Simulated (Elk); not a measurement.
# Magnetic state of FeP from several starts

Aim: find out whether FeP carries moments, and which collinear order costs least.

Main program and level: Elk 11.2.3 (patched build); PBE; all-electron APW+lo, Dirac cores, scalar-relativistic bands.

**Measured values to reproduce.**

For FeP, MnP-type orthorhombic, helimagnetic (earlier literature work), “Anisotropic hyperfine interactions in FeP studied by 57Fe Mossbauer spectroscopy and 31P NMR” (2015, arxiv:1509.06953) quotes earlier work: moment (Fe2 moment in the two-site helical model) 0.46 μB [literature value from one of two magnetic models that the neutron data could not …].

### 1. Starting point

Symmetry: Pnma, No. 62, orthorhombic system. The conventional cell has a = 5.187 Å, b = 3.093 Å, c = 5.793 Å, α = 90.00°, β = 90.00°, γ = 90.00°. Nearest to Fe lie 6 P at 2.26 to 2.35 Å. P has 6 Fe at 2.26 to 2.35 Å nearest. Farther neighbours are not listed.

### 2. Run 1 (ferro ++++)

Parallel moments need no larger cell; this start tests for a ferromagnetic state only.

Moments are seeded by fields in the spheres (the last three columns under atoms), set against the wanted direction and reduced each loop.

elk.in

```
tasks
  0
  33
  73

xctype
  20

rgkmax
  7.0

nempty
  8

swidth
  0.001837

reducebf
  0.5

epsengy
  1e-05

maxscl
  100

lmaxi
  3

spinpol
  .true.

sppath
  './'

avec
  9.80200940843 0.00000000000 0.00000000000
  0.00000000000 5.84492290347 0.00000000000
  0.00000000000 0.00000000000 10.94718343996

atoms
  2
  'Fe.in'
  4
  0.9950000000 0.7500000000 0.2000000000   0.000000 0.000000 -0.140000
  0.0050000000 0.2500000000 0.8000000000   0.000000 0.000000 -0.140000
  0.5050000000 0.2500000000 0.7000000000   0.000000 0.000000 -0.140000
  0.4950000000 0.7500000000 0.3000000000   0.000000 0.000000 -0.140000
  'P.in'
  4
  0.8100000000 0.7500000000 0.5700000000   0.000000 0.000000 0.000000
  0.1900000000 0.2500000000 0.4300000000   0.000000 0.000000 0.000000
  0.6900000000 0.2500000000 0.0700000000   0.000000 0.000000 0.000000
  0.3100000000 0.7500000000 0.9300000000   0.000000 0.000000 0.000000

ngridk
  8 12 6

plot3d
  0 0 0
  1 0 0
  0 1 0
  0 0 1
  26 16 29
```

Command:

```console
$ OMP_NUM_THREADS=16 elk
```

Numbers of over 12 decimals in the logs are rounded to 6 here.

Log:

```text
Warning(init1): few empty states an atom for a second variation :    8.000000000
 they are its basis, with spin, DFT+U, afieldc (12 by default), in Hartree-Fock and RDMFT; 30 and more for pressures
Warning(gndstate): core states of species 2 leak from the muffin-tin :   0.8900565727E-03

--- INFO.OUT ---
┌─────────────────────────┐
│ Elk code version 11.2.3 │
└─────────────────────────┘

All units are atomic (Hartree, Bohr, etc.)

┌─────────────────────────────────────────────────┐
│ Ground-state run starting from atomic densities │
└─────────────────────────────────────────────────┘

Lattice vectors :
   9.802009408       0.000000000       0.000000000
   0.000000000       5.844922903       0.000000000
   0.000000000       0.000000000       10.94718344

Reciprocal lattice vectors :
  0.6410099241       0.000000000       0.000000000
   0.000000000       1.074981725       0.000000000
   0.000000000       0.000000000      0.5739545100

Unit cell volume      :    627.1859164
Brillouin zone volume :   0.3954971037

Muffin-tin inner radius fraction :   0.1000000000E-01

Nuclei treated as point charges

Species : 1 (Fe)
 parameters loaded from : Fe.in
 name : iron
 nuclear charge    :   -26.00000000
 electronic charge :    26.00000000
 atomic mass :    101799.2075
 muffin-tin radius :    2.203996829
 number of radial points in muffin-tin :    993
 inner part over the whole radius :   0.9990664611E-02
 number on inner part of muffin-tin    :    699
 approximate nuclear radius :   0.7160107270E-04
 number of mesh points to nuclear radius :    333
 atomic positions (lattice), magnetic fields (Cartesian) :
  1 :   0.49500000  0.25000000  0.20000000    0.00000000  0.00000000 -0.14000000
  2 :  -0.49500000 -0.25000000 -0.20000000    0.00000000  0.00000000 -0.14000000
  3 :   0.00500000 -0.25000000 -0.30000000    0.00000000  0.00000000 -0.14000000
  4 :  -0.00500000  0.25000000  0.30000000    0.00000000  0.00000000 -0.14000000

Species : 2 (P)
 parameters loaded from : P.in
 name : phosphorus
 nuclear charge    :   -15.00000000
 electronic charge :    15.00000000
 atomic mass :    56461.71230
 muffin-tin radius :    2.020330426
 number of radial points in muffin-tin :    793
 inner part over the whole radius :   0.9862063047E-02
 number on inner part of muffin-tin    :    552
 approximate nuclear radius :   0.6081821256E-04
 number of mesh points to nuclear radius :    250
 atomic positions (lattice), magnetic fields (Cartesian) :
  1 :   0.31000000  0.25000000 -0.43000000    0.00000000  0.00000000  0.00000000
  2 :  -0.31000000 -0.25000000  0.43000000    0.00000000  0.00000000  0.00000000
  3 :   0.19000000 -0.25000000  0.07000000    0.00000000  0.00000000  0.00000000
  4 :  -0.19000000  0.25000000 -0.07000000    0.00000000  0.00000000  0.00000000

Total number of atoms per unit cell :    8
Total muffin-tin volume :    317.5537423
 ratio of muffin-tin to unit cell volume :   0.5063151675

Spin treatment :
 spin-polarised
 global magnetic field (Cartesian) :    0.000000000       0.000000000       0.000000000
 collinear magnetisation in z-direction

Number of Bravais lattice symmetries :    8
Number of crystal symmetries         :    8
Crystal has inversion symmetry
Real symmetric eigensolver will be used

k-point grid :      8    12     6
k-point offset :    0.000000000       0.000000000       0.000000000
k-point set is reduced with full crystal symmetry group
Total number of k-points :      140

Muffin-tin radius times maximum |G+k| :    7.000000000
 using average radius
Maximum |G+k| for APW functions       :    3.314137176
Maximum (1/2)|G+k|²                   :    5.491752612
Maximum |G| for potential and density :    12.00000000
Constant for pseudocharge density :    7
 order of it for each species :   14  14
 order of it for pair densities of each species (exact exchange by exxq0 0: 14) :   11   8
Radial integration step length :    1

G-vector grid sizes :     40    24    42
Number of G-vectors :    18319

Maximum angular momentum used for
 APW functions            :    8
 outer part of muffin-tin :    6
 inner part of muffin-tin :    3

Total nuclear charge    :   -164.0000000
Total core charge       :    80.00000000
Total valence charge    :    84.00000000
Total excess charge     :    0.000000000
Total electronic charge :    164.0000000

Effective Wigner radius, rₛ :   0.9701106673

Number of empty states         :     64
Total number of valence states :    214
Total number of core states    :     80

Third-order local-orbitals added for an l without core states : T
Total number of local-orbitals :    112

Exchange-correlation functional :     20     0     0
 Perdew-Burke-Ernzerhof, Phys. Rev. Lett. 77, 3865 (1996)
 gradient requirement :    1
 generalised gradient approximation (GGA)

Smearing type :    3
 Fermi-Dirac
Smearing width :   0.1837000000E-02
Effective electronic temperature (K) :    580.0787206

Mixing type :    3
 Broyden mixing, J. Phys. A: Math. Gen. 17, L317 (1984)

Kohn-Sham potential initialised from atomic data

┌──────────────────────────────┐
│ Self-consistent loop started │
└──────────────────────────────┘

┌─────────────────┐
│ Loop number : 1 │
└─────────────────┘

Energies :
 Fermi                       :     0.289678
 sum of occupied eigenvalues :     -3703.0246862078
 electron kinetic            :      6532.7554874592
 core electron kinetic       :      5937.2194916016
 Coulomb                     :     -12676.977055407
 Coulomb potential           :     -9803.0582637366
 nuclear-nuclear             :     -1158.7732875430
 electron-nuclear            :     -13270.306401730
 Hartree                     :      1752.1026338666
 Madelung                    :     -7775.4479235384
 xc potential                :     -432.37581208827
 xc effective B-field        :    -0.228589
 external B-field            :      0.000000
 exchange                    :     -309.83723384429
 correlation                 :     -7.363478
 electron entropic           :    -0.23264027047924E-02
 total energy                :     -6461.4246058371
 (external B-field energy excluded from total)

Density of states at Fermi energy :    216.5923024
 (states/Hartree/unit cell)

Estimated indirect band gap :   0.4926660404E-04
 from k-point 42 to k-point 36
Estimated direct band gap   :   0.6738544742E-03
 at k-point 64

Charges :
 core                        :    80.00000000
 valence                     :    84.00000000
 interstitial                :    12.75381544
 muffin-tins (core leakage)
  species : 1 (Fe)
   atom 1                    :    25.02529901     ( -0.2209170695E-06)
   atom 2                    :    25.02529901     ( -0.2209170695E-06)
[...]
exchange                    :     -309.81652124234
 correlation                 :     -7.363304
 electron entropic           :    -0.23249668832437E-02
 total energy                :     -6462.8583852545
 (external B-field energy excluded from total)

Density of states at Fermi energy :    216.4144945
 (states/Hartree/unit cell)

Estimated indirect band gap :   0.8363132850E-04
 from k-point 36 to k-point 29
Estimated direct band gap   :   0.7706119240E-03
 at k-point 64

Charges :
 core                        :    80.00000000
 valence                     :    84.00000000
 interstitial                :    12.76377424
 muffin-tins (core leakage)
  species : 1 (Fe)
   atom 1                    :    25.01828527     ( -0.2209172898E-06)
   atom 2                    :    25.01828527     ( -0.2209172898E-06)
   atom 3                    :    25.01828527     ( -0.2209172898E-06)
   atom 4                    :    25.01828527     ( -0.2209172898E-06)
  species : 2 (P)
   atom 1                    :    12.79077117     (  0.9315038282E-03)
   atom 2                    :    12.79077117     (  0.9315038282E-03)
   atom 3                    :    12.79077117     (  0.9315038282E-03)
   atom 4                    :    12.79077117     (  0.9315038282E-03)
 total in muffin-tins        :    151.2362258
 total calculated charge     :    163.9967002
 total charge                :    164.0000000
 error                       :   0.3299767218E-02

Moments :
 interstitial                :  -0.3782789817
 muffin-tins
  species : 1 (Fe)
   atom 1                    :    1.633737864
   atom 2                    :    1.633737864
   atom 3                    :    1.633737864
   atom 4                    :    1.633737864
  species : 2 (P)
   atom 1                    :  -0.1058802922
   atom 2                    :  -0.1058802922
   atom 3                    :  -0.1058802922
   atom 4                    :  -0.1058802922
 total in muffin-tins        :    6.111430287
 total moment                :    5.733151306

RMS change in Kohn-Sham potential (target) :    4.815325159     (  0.1000000000E-05)
Absolute change in total energy (target)   :    1.433779417     (  0.1000000000E-04)

[... loops 3 to 18 left out ...]

┌──────────────────┐
│ Loop number : 19 │
└──────────────────┘

Energies :
 Fermi                       :     0.407641
 sum of occupied eigenvalues :     -3684.2342099650
 electron kinetic            :      6533.3715645378
 core electron kinetic       :      5937.2747598277
 Coulomb                     :     -12676.216525852
 Coulomb potential           :     -9806.7349862218
 nuclear-nuclear             :     -1158.7732875430
 electron-nuclear            :     -13264.979818151
 Hartree                     :      1747.5365798417
 Madelung                    :     -7772.8490327409
 xc potential                :     -410.83989435273
 xc effective B-field        :    -0.30894025263361E-01
 external B-field            :      0.000000
 exchange                    :     -309.55719438838
 correlation                 :     -7.367414
 electron entropic           :    -0.11573731737363E-02
 total energy                :     -6459.7707268642
 (external B-field energy excluded from total)

Density of states at Fermi energy :    102.1015682
 (states/Hartree/unit cell)

Estimated indirect band gap :   0.7662857761E-04
 from k-point 21 to k-point 2
Estimated direct band gap   :   0.1763489488E-02
 at k-point 94

Charges :
 core                        :    80.00000000
 valence                     :    84.00000000
 interstitial                :    12.81249024
 muffin-tins (core leakage)
  species : 1 (Fe)
   atom 1                    :    24.90069476     ( -0.2209174106E-06)
   atom 2                    :    24.90069476     ( -0.2209174106E-06)
   atom 3                    :    24.90069476     ( -0.2209174106E-06)
   atom 4                    :    24.90069476     ( -0.2209174106E-06)
  species : 2 (P)
   atom 1                    :    12.89618268     (  0.8900565656E-03)
   atom 2                    :    12.89618268     (  0.8900565656E-03)
   atom 3                    :    12.89618268     (  0.8900565656E-03)
   atom 4                    :    12.89618268     (  0.8900565656E-03)
 total in muffin-tins        :    151.1875098
 total calculated charge     :    163.9967629
 total charge                :    164.0000000
 error                       :   0.3237119641E-02

Moments :
 interstitial                :  -0.5040144952E-01
 muffin-tins
  species : 1 (Fe)
   atom 1                    :   0.4635522855
   atom 2                    :   0.4635522855
   atom 3                    :   0.4635522855
   atom 4                    :   0.4635522855
  species : 2 (P)
   atom 1                    :  -0.2178185551E-01
   atom 2                    :  -0.2178185551E-01
   atom 3                    :  -0.2178185551E-01
   atom 4                    :  -0.2178185551E-01
 total in muffin-tins        :    1.767081720
 total moment                :    1.716680270

RMS change in Kohn-Sham potential (target) :   0.4781070616E-07 (  0.1000000000E-05)
Absolute change in total energy (target)   :   0.6755805771E-05 (  0.1000000000E-04)

Convergence targets achieved

┌──────────────────┐
│ Loop number : 20 │
└──────────────────┘

Energies :
 Fermi                       :     0.407641
 sum of occupied eigenvalues :     -3684.2342094189
 electron kinetic            :      6533.3715629261
 core electron kinetic       :      5937.2747590135
 Coulomb                     :     -12676.216524362
 Coulomb potential           :     -9806.7349859947
 nuclear-nuclear             :     -1158.7732875430
 electron-nuclear            :     -13264.979815477
 Hartree                     :      1747.5365786584
 Madelung                    :     -7772.8490313643
 xc potential                :     -410.83989277228
 xc effective B-field        :    -0.30893627144825E-01
 external B-field            :      0.000000
 exchange                    :     -309.55719406946
 correlation                 :     -7.367414
 electron entropic           :    -0.11573813062940E-02
 total energy                :     -6459.7707266927
 (external B-field energy excluded from total)

Density of states at Fermi energy :    102.1022688
 (states/Hartree/unit cell)

Estimated indirect band gap :   0.7673861185E-04
 from k-point 21 to k-point 2
Estimated direct band gap   :   0.1763773989E-02
 at k-point 94

Charges :
 core                        :    80.00000000
 valence                     :    84.00000000
 interstitial                :    12.81249024
 muffin-tins (core leakage)
  species : 1 (Fe)
   atom 1                    :    24.90069478     ( -0.2209178085E-06)
   atom 2                    :    24.90069478     ( -0.2209178085E-06)
   atom 3                    :    24.90069478     ( -0.2209178085E-06)
   atom 4                    :    24.90069478     ( -0.2209178085E-06)
  species : 2 (P)
   atom 1                    :    12.89618266     (  0.8900565727E-03)
   atom 2                    :    12.89618266     (  0.8900565727E-03)
   atom 3                    :    12.89618266     (  0.8900565727E-03)
   atom 4                    :    12.89618266     (  0.8900565727E-03)
 total in muffin-tins        :    151.1875098
 total calculated charge     :    163.9967629
 total charge                :    164.0000000
 error                       :   0.3237119929E-02

Moments :
 interstitial                :  -0.5040005213E-01
 muffin-tins
  species : 1 (Fe)
   atom 1                    :   0.4635491309
   atom 2                    :   0.4635491309
   atom 3                    :   0.4635491309
   atom 4                    :   0.4635491309
  species : 2 (P)
   atom 1                    :  -0.2178143257E-01
   atom 2                    :  -0.2178143257E-01
   atom 3                    :  -0.2178143257E-01
   atom 4                    :  -0.2178143257E-01
 total in muffin-tins        :    1.767070793
 total moment                :    1.716670741

┌──────────────────────────────┐
│ Self-consistent loop stopped │
└──────────────────────────────┘

Warning : core states of species 2 leak from the muffin-tin :   0.8900565727E-03

Wrote STATE.OUT
```

The job ended after 8.9 min (16 threads of Arm Neoverse V1, shared host; peak memory 1.9 GiB).

Spin moment in the muffin-tin sphere by atom:

```csv
atom,spin moment in the muffin-tin sphere (μB)
Fe1,0.464
Fe2,0.464
Fe3,0.464
Fe4,0.464
P5,-0.022
P6,-0.022
P7,-0.022
P8,-0.022
```

This step gave:

| Quantity | Value |
| --- | --- |
| density of states at the Fermi level | 3.752 states/eV/cell |
| moment between the spheres | -0.0504 μB |
| magnetization | 1.717 μB |
| final state | ferromagnetic |

After 20 cycles the largest moment stands at 0.464 μB.

[end of part 1 of 2]

[Logs and program files are shortened in this print: banners, set-up blocks, solver, clock and traceback lines can be left out without a mark of their own.]

[Logs are printed without paths, hosts, clocks, repeated set-up lines and the standing remarks that a program may print on its own settings, such as how far it seeks lower states.]

[Hosts, paths, dates, database ids (printed as entryN), source tags and the programs' standing remarks are cut or masked in the printed files.]

[Where a cell is said to come from a database of computed structures, the database is the Materials Project.]
